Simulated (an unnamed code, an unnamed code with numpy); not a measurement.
# AgBr: gap against V/V0, fitted and tested on a withheld row

The database entry behind the starting cell differs from later determinations by our own check (about 0.6 % short of the room-temperature cell), so it need not match the best structure at ambient conditions.

System: AgBr, 1 Ag and 1 Br in the cell, space group Fm-3m. Cell as run: a = 3.948, b = 3.948, c = 3.948 Å, angles 60.0, 60.0, 60.0°, 2 atoms. From the study “AgBr: band edges against volume”.

Method: DFT LDA, scalar-relativistic, plane waves, PAW (unnamed code). Settings shared by all rows: cutoff 420 eV, 10×10×10 k-mesh. A parabola through the 4 points from -3.2 to 4.6 GPa with the conduction minimum at Γ gives a gap of 0.38 eV and a slope of 4 meV/GPa at zero pressure. Semilocal functionals usually give gaps that are too small, and light masses that are too light along with them. Spin–orbit coupling is left out, which can shift and split bands of the heavier elements.

Computed values, one withheld:

```tsv
V/V0	gap (eV)
0.85	0.5159
0.9	0.4481
0.94	0.4122
0.97	0.3941
1.03	?
1.06	0.3749
```

Q: What gap should the row at V/V0 = 1.03 hold? Fit a suitable law to the other rows.

**Law.** While the same band edges bound the gap, it moves smoothly with the deformation; a parabola in u = ln(V/0.97) holds the slope and its change. In symbols, E_g = c0 + c1 u + c2 u², with gap in eV.

**Fit.** Least squares on 5 rows gives c0 = 0.393471, c1 = -0.495684 and c2 = 3.24882.

```tsv
V/V0	u	computed	fit	computed − fit
0.85	-0.13206	0.5159	0.51559	0.00031
0.9	-0.074901	0.4481	0.44882	-0.00072
0.94	-0.031416	0.4122	0.41225	-0.00005
0.97	0	0.3941	0.39347	0.00063
1.06	0.088728	0.3749	0.37507	-0.00017
```

The slope at u = 0 is -0.496 eV per unit of ln V, the volume deformation potential of the gap.

**Prediction.** At V/V0 = 1.03, u = 0.060018, so the law predicts 0.37542 eV. The computed value is 0.3763 eV, 0.00088 above the prediction (0.2 % of it). The row lies between fitted rows, so this is an interpolation. The miss is 1.9 times the rms residual of the fit, 0.00046.

Wall times in the study that this comes from, which may hold more runs than are used here (unnamed code, LDA, AgBr, 2 atoms, cutoff 420 eV), all on 4 threads of Arm Neoverse V1, shared host:

| run | k-mesh | dense mesh | runs | wall time |
| --- | --- | --- | --- | --- |
| SCF | 6×6×6 | – | 1 | 0.45 s |
| cell relaxation | 10×10×10 | – | 2 | 2.5 to 3.5 s each |
| SCF | 10×10×10 | – | 6 | 0.73 to 0.98 s each |
| SCF, dense-mesh levels and bands, from a saved state | 10×10×10 | 14×14×14 | 2 | 1.8 s each |
| SCF and states at listed k-points, from a saved state | 10×10×10 | – | 6 | 1.9 to 2 s each |
| SCF, dense-mesh levels and bands, from a saved state | 10×10×10 | 16×16×16 | 4 | 1.9 to 2 s each |

[Launcher and loader lines and one remark on files are left out of these logs.]

[Logs are printed without paths, hosts, clocks, repeated set-up lines and the standing remarks that a program may print on its own settings, such as how far it seeks lower states.]

[Hosts, paths, dates, database ids (printed as entryN), source tags and the programs' standing remarks are cut or masked in the printed files.]
